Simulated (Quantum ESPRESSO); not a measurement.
# BaCoSO: which magnetic order is lowest, part 2 of 2

Aim: find out which collinear order of BaCoSO costs least.

Quantum ESPRESSO 7.5; PBE with U = 3.5 eV on Co d (ortho-atomic projectors); plane waves with GBRV 1.5 PBE potentials, no spin-orbit coupling.

So far, absolute magnetization (μB): step 2 (start 1: ferro ++) 6.04.

### 3. Start 2: antiferro +−

pw.in

```
&CONTROL
  calculation = 'scf'
  prefix = 'pwscf'
  outdir = './tmp'
  pseudo_dir = './pseudo'
  disk_io = 'nowf'
/
&SYSTEM
  ibrav = 0
  celldm(1) = 8
  nat = 8
  ntyp = 5
  ecutwfc = 40
  ecutrho = 280
  nbnd = 51
  occupations = 'smearing'
  smearing = 'fd'
  degauss = 0.00367493
  nspin = 2
  starting_magnetization(1) = 0
  starting_magnetization(2) = 0.1765
  starting_magnetization(3) = -0.1765
  starting_magnetization(4) = 0
  starting_magnetization(5) = 0
/
&ELECTRONS
  conv_thr = 1.6d-08
  electron_maxstep = 150
  mixing_beta = 0.3
/
ATOMIC_SPECIES
Ba    137.3270 ba_pbe_v1.uspp.F.UPF
Co1    58.9332 co_pbe_v1.2.uspp.F.UPF
Co2    58.9332 co_pbe_v1.2.uspp.F.UPF
S      32.0600 s_pbe_v1.4.uspp.F.UPF
O      15.9990 o_pbe_v1.2.uspp.F.UPF
CELL_PARAMETERS alat
   0.4766149123648   -1.5252208681147    0.0000000000000
   0.4766149123648    1.5252208681147    0.0000000000000
   0.0000000000000    0.0000000000000    1.4597057168843
ATOMIC_POSITIONS crystal
Ba      0.6136220000    0.3863780000    0.2500000000
Ba      0.3863780000    0.6136220000    0.7500000000
Co1     0.9056390000    0.0943610000    0.2500000000
Co2     0.0943610000    0.9056390000    0.7500000000
S       0.3095670000    0.6904330000    0.2500000000
S       0.6904330000    0.3095670000    0.7500000000
O       0.0000000000    0.0000000000    0.5000000000
O       0.0000000000    0.0000000000    0.0000000000
K_POINTS automatic
6 6 6 0 0 0
HUBBARD {ortho-atomic}
U Co1-3d 3.5000
U Co2-3d 3.5000
```

Command:

```bash
$ OMP_NUM_THREADS=1 mpirun -n 4 pw.x -nk 4 -in pw.in > pw.out
```

The program printed:

```text
[banner, memory and clock lines left out]
Program PWSCF v.7.5 starts

     Message from routine setup:
     using ibrav=0 with symmetry is DISCOURAGED, use correct ibrav instead

     bravais-lattice index     =            0
     lattice parameter (alat)  =       8.0000  a.u.
     unit-cell volume          =    1086.5898 (a.u.)^3
     number of atoms/cell      =            8
     number of atomic types    =            5
     number of electrons       =        78.00
     number of Kohn-Sham states=           51
     kinetic-energy cutoff     =      40.0000  Ry
     charge density cutoff     =     280.0000  Ry
     scf convergence threshold =      1.6E-08
     mixing beta               =       0.3000
     number of iterations used =            8  plain     mixing
     Exchange-correlation= SLA  PW   PBE  PBE
                           (   1   4   3   4   0   0   0)
     Hubbard projectors: ortho-atomic
     Hubbard parameters of DFT+U (Dudarev formulation) in eV:
     U(Co1-3d) =  3.5000
     U(Co2-3d) =  3.5000

     Internal variables: lda_plus_u =T, lda_plus_u_kind = 0

     Internal variables: orbital_resolved =F, hub_pot_fix =F, apply_U = F

     celldm(1)=   8.000000  celldm(2)=   0.000000  celldm(3)=   0.000000
     celldm(4)=   0.000000  celldm(5)=   0.000000  celldm(6)=   0.000000

     crystal axes: (cart. coord. in units of alat)
               a(1) = (   0.476615  -1.525221   0.000000 )
               a(2) = (   0.476615   1.525221   0.000000 )
               a(3) = (   0.000000   0.000000   1.459706 )

     reciprocal axes: (cart. coord. in units 2 pi/alat)
               b(1) = (  1.049065 -0.327821  0.000000 )
               b(2) = (  1.049065  0.327821 -0.000000 )
               b(3) = ( -0.000000  0.000000  0.685070 )

     PseudoPot. # 1 for Ba read from file:
     ba_pbe_v1.uspp.F.UPF
     Pseudo is Ultrasoft + core correction, Zval = 10.0

     PseudoPot. # 2 for Co read from file:
     co_pbe_v1.2.uspp.F.UPF
     Pseudo is Ultrasoft + core correction, Zval = 17.0

     PseudoPot. # 3 for Co read from file:
     co_pbe_v1.2.uspp.F.UPF
     Pseudo is Ultrasoft + core correction, Zval = 17.0

     PseudoPot. # 4 for S  read from file:
     s_pbe_v1.4.uspp.F.UPF
     Pseudo is Ultrasoft + core correction, Zval =  6.0

     PseudoPot. # 5 for O  read from file:
     o_pbe_v1.2.uspp.F.UPF
     Pseudo is Ultrasoft + core correction, Zval =  6.0

     atomic species   valence    mass     pseudopotential
     Ba               10.00   137.32700     Ba( 1.00)
     Co1              17.00    58.93320     Co( 1.00)
     Co2              17.00    58.93320     Co( 1.00)
     S                 6.00    32.06000     S ( 1.00)
     O                 6.00    15.99900     O ( 1.00)

     Starting magnetic structure
     atomic species   magnetization
     Ba              0.000
     Co1             0.176
     Co2            -0.176
     S               0.000
     O               0.000

      4 Sym. Ops. (no inversion) found ( 2 have fractional translation)

   Cartesian axes

     site n.     atom                  positions (alat units)
         1        Ba     tau(   1) = (   0.4766149  -0.3465973   0.3649264  )
         2        Ba     tau(   2) = (   0.4766149   0.3465973   1.0947793  )
         3        Co1    tau(   3) = (   0.4766149  -1.2373781   0.3649264  )
         4        Co2    tau(   4) = (   0.4766149   1.2373781   1.0947793  )
         5        S      tau(   5) = (   0.4766149   0.5809048   0.3649264  )
         6        S      tau(   6) = (   0.4766149  -0.5809048   1.0947793  )
         7        O      tau(   7) = (   0.0000000   0.0000000   0.7298529  )
         8        O      tau(   8) = (   0.0000000   0.0000000   0.0000000  )

     number of k points=    52  Fermi-Dirac smearing, width (Ry)=  0.0037
                       cart. coord. in units 2pi/alat
        k(    1) = (   0.0000000   0.0000000   0.0000000), wk =   0.0046296
        k(    2) = (   0.0000000   0.0000000   0.1141783), wk =   0.0092593
        k(    3) = (   0.0000000   0.0000000   0.2283565), wk =   0.0092593
        k(    4) = (   0.0000000   0.0000000  -0.3425348), wk =   0.0046296
        k(    5) = (   0.1748442   0.0546369   0.0000000), wk =   0.0185185
        [... 47 further k-points ...]

     Dense  grid:    85979 G-vectors     FFT dimensions: (  72,  72,  64)

     Smooth grid:    37137 G-vectors     FFT dimensions: (  54,  54,  48)

     Check: negative core charge=   -0.000013
     Generating pointlists ...
     new r_m :   0.2859 (alat units)  2.2874 (a.u.) for type    1
     new r_m :   0.1917 (alat units)  1.5338 (a.u.) for type    2
     new r_m :   0.1917 (alat units)  1.5338 (a.u.) for type    3
     new r_m :   0.2308 (alat units)  1.8464 (a.u.) for type    4
     new r_m :   0.1917 (alat units)  1.5338 (a.u.) for type    5

     Initial potential from superposition of free atoms

     starting charge      75.9699, renormalised to      78.0000

     negative rho (up, down):  9.704E-02 9.704E-02

     STARTING HUBBARD OCCUPATIONS:

     =================== HUBBARD OCCUPATIONS ===================
     ------------------------ ATOM    3 ------------------------
     Tr[ns(  3)] (up, down, total) =   5.00000  2.00000  7.00000
     Atomic magnetic moment for atom   3 =   3.00000
     [... lines left out ...]
     ------------------------ ATOM    4 ------------------------
     Tr[ns(  4)] (up, down, total) =   2.00000  5.00000  7.00000
     Atomic magnetic moment for atom   4 =  -3.00000
     [... lines left out ...]
     Number of occupied Hubbard levels =   14.0000

     Atomic wfc used for Hubbard projectors are orthogonalized

     Starting wfcs are   68 randomized atomic wfcs

     Self-consistent Calculation

     iteration #  1     ecut=    40.00 Ry     beta= 0.30
     Davidson diagonalization with overlap
     ethr =  1.00E-02,  avg # of iterations =  2.9

     =================== HUBBARD OCCUPATIONS ===================
     ------------------------ ATOM    3 ------------------------
     Tr[ns(  3)] (up, down, total) =   4.66024  0.64683  5.30706
     Atomic magnetic moment for atom   3 =   4.01341
     [... lines left out ...]
     ------------------------ ATOM    4 ------------------------
     Tr[ns(  4)] (up, down, total) =   0.64726  4.66026  5.30752
     Atomic magnetic moment for atom   4 =  -4.01300
     [... lines left out ...]
     Number of occupied Hubbard levels =   10.6146

     negative rho (up, down):  9.171E-02 9.171E-02

     total energy              =    -846.96300860 Ry
     estimated scf accuracy    <      10.26371039 Ry

     total magnetization       =     0.00 Bohr mag/cell
     absolute magnetization    =     8.52 Bohr mag/cell

     iteration #  2     ecut=    40.00 Ry     beta= 0.30
     Davidson diagonalization with overlap
     ethr =  1.00E-02,  avg # of iterations =  3.6

     negative rho (up, down):  9.091E-02 9.091E-02

     total energy              =    -848.51785256 Ry
     estimated scf accuracy    <      22.16775887 Ry

     total magnetization       =    -0.00 Bohr mag/cell
     absolute magnetization    =     0.86 Bohr mag/cell

     [... further iterations left out ...]

     iteration # 64     ecut=    40.00 Ry     beta= 0.30
     Davidson diagonalization with overlap
     ethr =  3.45E-10,  avg # of iterations =  2.3

     negative rho (up, down):  8.679E-02 8.682E-02

     total energy              =    -850.62864090 Ry
     estimated scf accuracy    <       0.00000008 Ry

     total magnetization       =    -0.00 Bohr mag/cell
     absolute magnetization    =     5.68 Bohr mag/cell

     iteration # 65     ecut=    40.00 Ry     beta= 0.30
     Davidson diagonalization with overlap
     ethr =  9.66E-11,  avg # of iterations =  2.5

     negative rho (up, down):  8.679E-02 8.682E-02

     Magnetic moment per site  (integrated on atomic sphere of radius R)
     atom   1 (R=0.286)  charge=  7.0539  magn=  0.0035
     atom   2 (R=0.286)  charge=  7.0533  magn= -0.0011
     atom   3 (R=0.192)  charge= 14.2592  magn=  2.2894
     atom   4 (R=0.192)  charge= 14.2226  magn= -2.3937
     atom   5 (R=0.231)  charge=  4.0132  magn=  0.1083
     atom   6 (R=0.231)  charge=  4.0323  magn= -0.0411
     atom   7 (R=0.192)  charge=  5.3534  magn=  0.0178
     atom   8 (R=0.192)  charge=  5.3534  magn=  0.0178

     End of self-consistent calculation

     =================== HUBBARD OCCUPATIONS ===================
     ------------------------ ATOM    3 ------------------------
     Tr[ns(  3)] (up, down, total) =   4.91923  2.46251  7.38174
     Atomic magnetic moment for atom   3 =   2.45672
     [... lines left out ...]
     ------------------------ ATOM    4 ------------------------
     Tr[ns(  4)] (up, down, total) =   2.32154  4.93037  7.25191
     Atomic magnetic moment for atom   4 =  -2.60882
     [... lines left out ...]
     Number of occupied Hubbard levels =   14.6336

     Number of k-points >= 100: set verbosity='high' to print the bands.

     the Fermi energy is     9.2672 ev

!    total energy              =    -850.62864131 Ry
     estimated scf accuracy    <       0.00000002 Ry
     smearing contrib. (-TS)   =      -0.00202455 Ry
     internal energy E=F+TS    =    -850.62661676 Ry

     The total energy is F=E-TS. E is the sum of the following terms:
     one-electron contribution =    -609.28966857 Ry
     hartree contribution      =     339.53889820 Ry
     xc contribution           =    -152.53367474 Ry
     ewald contribution        =    -428.49799722 Ry
     Hubbard energy            =       0.15582558 Ry

     total magnetization       =    -0.00 Bohr mag/cell
     absolute magnetization    =     5.68 Bohr mag/cell

     convergence has been achieved in  65 iterations
```

It took 8.8 min on 4 MPI ranks of Intel Xeon 6975P-C (Granite Rapids), shared host; peak memory 1.6 GiB; 35 min of CPU time.

Spin moment in the atom's sphere by atom:

| atom | spin moment in the atom's sphere (μB) |
| --- | --- |
| Ba1 | 0.00 |
| Ba2 | 0.00 |
| Co3 | 2.29 |
| Co4 | -2.39 |
| S5 | 0.11 |
| S6 | -0.04 |
| O7 | 0.02 |
| O8 | 0.02 |

Numbers from this step:

```
smearing term TS       : 0.02755 eV
magnetization          : 0 μB
absolute magnetization : 5.678 μB
final state            : antiferromagnetic
```

### 4. Start 3: no spin polarisation

pw.in, as its differences from that of step 3:

```diff
@@ -11,3 +11,3 @@
   nat = 8
-  ntyp = 5
+  ntyp = 4
   ecutwfc = 40
@@ -18,8 +18,2 @@
   degauss = 0.00367493
-  nspin = 2
-  starting_magnetization(1) = 0
-  starting_magnetization(2) = 0.1765
-  starting_magnetization(3) = -0.1765
-  starting_magnetization(4) = 0
-  starting_magnetization(5) = 0
 /
@@ -32,4 +26,3 @@
 Ba    137.3270 ba_pbe_v1.uspp.F.UPF
-Co1    58.9332 co_pbe_v1.2.uspp.F.UPF
-Co2    58.9332 co_pbe_v1.2.uspp.F.UPF
+Co     58.9332 co_pbe_v1.2.uspp.F.UPF
 S      32.0600 s_pbe_v1.4.uspp.F.UPF
@@ -43,4 +36,4 @@
 Ba      0.3863780000    0.6136220000    0.7500000000
-Co1     0.9056390000    0.0943610000    0.2500000000
-Co2     0.0943610000    0.9056390000    0.7500000000
+Co      0.9056390000    0.0943610000    0.2500000000
+Co      0.0943610000    0.9056390000    0.7500000000
 S       0.3095670000    0.6904330000    0.2500000000
@@ -52,3 +45,2 @@
 HUBBARD {ortho-atomic}
-U Co1-3d 3.5000
-U Co2-3d 3.5000
+U Co-3d 3.5000
```

The program printed:

```text
     [... lines left out ...]
Program PWSCF v.7.5 starts
     [... lines left out ...]
     number of atoms/cell      =            8
     [... lines left out ...]
     number of electrons       =        78.00
     number of Kohn-Sham states=           51
     kinetic-energy cutoff     =      40.0000  Ry
     charge density cutoff     =     280.0000  Ry
     scf convergence threshold =      1.6E-08
     [... lines left out ...]
      8 Sym. Ops., with inversion, found ( 4 have fractional translation)
     [... lines left out ...]
     number of k points=    52  Fermi-Dirac smearing, width (Ry)=  0.0037
     [... lines left out ...]
     iteration # 20     ecut=    40.00 Ry     beta= 0.30
     [... lines left out ...]
     Tr[ns(  3)] =   7.61567
     [... lines left out ...]
     Tr[ns(  4)] =   7.61567
     [... lines left out ...]
     the Fermi energy is     8.9870 ev
!    total energy              =    -850.40325240 Ry
     estimated scf accuracy    <          7.6E-09 Ry
     smearing contrib. (-TS)   =      -0.00475047 Ry
     [... lines left out ...]
     convergence has been achieved in  20 iterations
```

The job ended after 87 s (4 MPI ranks; peak memory 1.3 GiB; 5.8 min of CPU time).

Numbers from this step:

```
smearing term TS : 0.06463 eV
final state      : non-magnetic (no spin polarisation)
```

### 5. An input with a fault

One input was spoiled on purpose, to see how the program answers.

pw.in, as its differences from that of step 4:

```diff
@@ -9,3 +9,2 @@
   ibrav = 0
-  celldm(1) = 8
   nat = 8
@@ -14,3 +13,3 @@
   ecutrho = 280
-  nbnd = 51
+  nbnd = 54
   occupations = 'smearing'
@@ -18,2 +17,8 @@
   degauss = 0.00367493
+  nspin = 2
+  noncolin = .true.
+  starting_magnetization(1) = 0
+  starting_magnetization(2) = 0.1765
+  starting_magnetization(3) = 0
+  starting_magnetization(4) = 0
 /
@@ -21,3 +26,3 @@
   conv_thr = 1.6d-08
-  electron_maxstep = 150
+  electron_maxstep = 75
   mixing_beta = 0.3
@@ -29,6 +34,6 @@
 O      15.9990 o_pbe_v1.2.uspp.F.UPF
-CELL_PARAMETERS alat
-   0.4766149123648   -1.5252208681147    0.0000000000000
-   0.4766149123648    1.5252208681147    0.0000000000000
-   0.0000000000000    0.0000000000000    1.4597057168843
+CELL_PARAMETERS angstrom
+   2.0177100000   -6.4568970000    0.0000000000
+   2.0177100000    6.4568970000    0.0000000000
+   0.0000000000    0.0000000000    6.1795440000
 ATOMIC_POSITIONS crystal
```

The program printed:

```text
     [... lines left out ...]
Program PWSCF v.7.5 starts
     Error in routine iosys (1):
     noncolin .and. nspin==2 are conflicting flags
 %%%%%%%%%%%%%%%%%%%%%%%%%%%%%%%%%%%%%%%%%%%%%%%%%%%%%%%%%%%%%%%%%%%%%%%%%%%%%%
     stopping ...
```

Wall time 0.85 s (4 MPI ranks); peak memory 0.05 GiB.

The program refused the input before any cycle.

The program's message: “iosys (1): noncolin .and. nspin==2 are conflicting flags”

The fault put into the input: nspin and noncolin together.

### 6. Energies of the orders

An order is kept where moments of 0.15 μB or more survive with the typed signs; meshes match where a doubled cell samples the same k points as the first cell.

Orders:

| start | final state | typed order kept | energy over the lowest (meV a seeded atom) | largest site moment (μB) | net moment (μB a cell of the first run) | mesh matched | CPU time (s) |
| --- | --- | --- | --- | --- | --- | --- | --- |
| ferro ++ | ferromagnetic | yes | 0 | 2.413 | 6 | yes | 756.2 |
| antiferro +- | antiferromagnetic | yes | 574 | 2.394 | 7.22e-4 | yes | 2107 |
| no spin polarisation | non-magnetic | - | 2107 | 0 | 0 | yes | 347.5 |

### 7. Fillings of the first corrected shells

| start | type | spin | occupation numbers |
| --- | --- | --- | --- |
| ferro ++ | Co | up | 0.982 0.983 0.987 0.994 0.994 |
| ferro ++ | Co | down | 0.132 0.133 0.138 0.971 0.979 |
| ferro ++ | Co | up | 0.982 0.983 0.987 0.994 0.994 |
| ferro ++ | Co | down | 0.132 0.133 0.138 0.971 0.979 |
| antiferro +- | Co1 | up | 0.974 0.980 0.981 0.991 0.993 |
| antiferro +- | Co1 | down | 0.129 0.143 0.445 0.775 0.970 |
| antiferro +- | Co2 | up | 0.096 0.119 0.160 0.967 0.980 |
| antiferro +- | Co2 | down | 0.980 0.982 0.983 0.992 0.994 |

### 8. Summary of results

```json
{
 "moments, largest by run": "2.41, 2.39, 0 μB",
 "spread of the energies of the runs with moments": "574 meV a seeded atom"
}
```

**Reading.** Under a U these runs seem to end in unlike orbital states: the fillings of their corrected shells differ, or their energies lie too far apart for exchange alone. The differences are then no exchange energies, and the ranking says little of the magnetic order. Seeding all runs from one set of occupation matrices is the usual remedy.

[Logs and program files are shortened in this print: banners, set-up blocks, solver, clock and traceback lines can be left out without a mark of their own.]

[Logs are printed without paths, hosts, clocks, repeated set-up lines and the standing remarks that a program may print on its own settings, such as how far it seeks lower states.]

[Hosts, paths, dates, database ids (printed as entryN), source tags and the programs' standing remarks are cut or masked in the printed files.]

[Where a cell is said to come from a database of computed structures, the database is the Materials Project.]
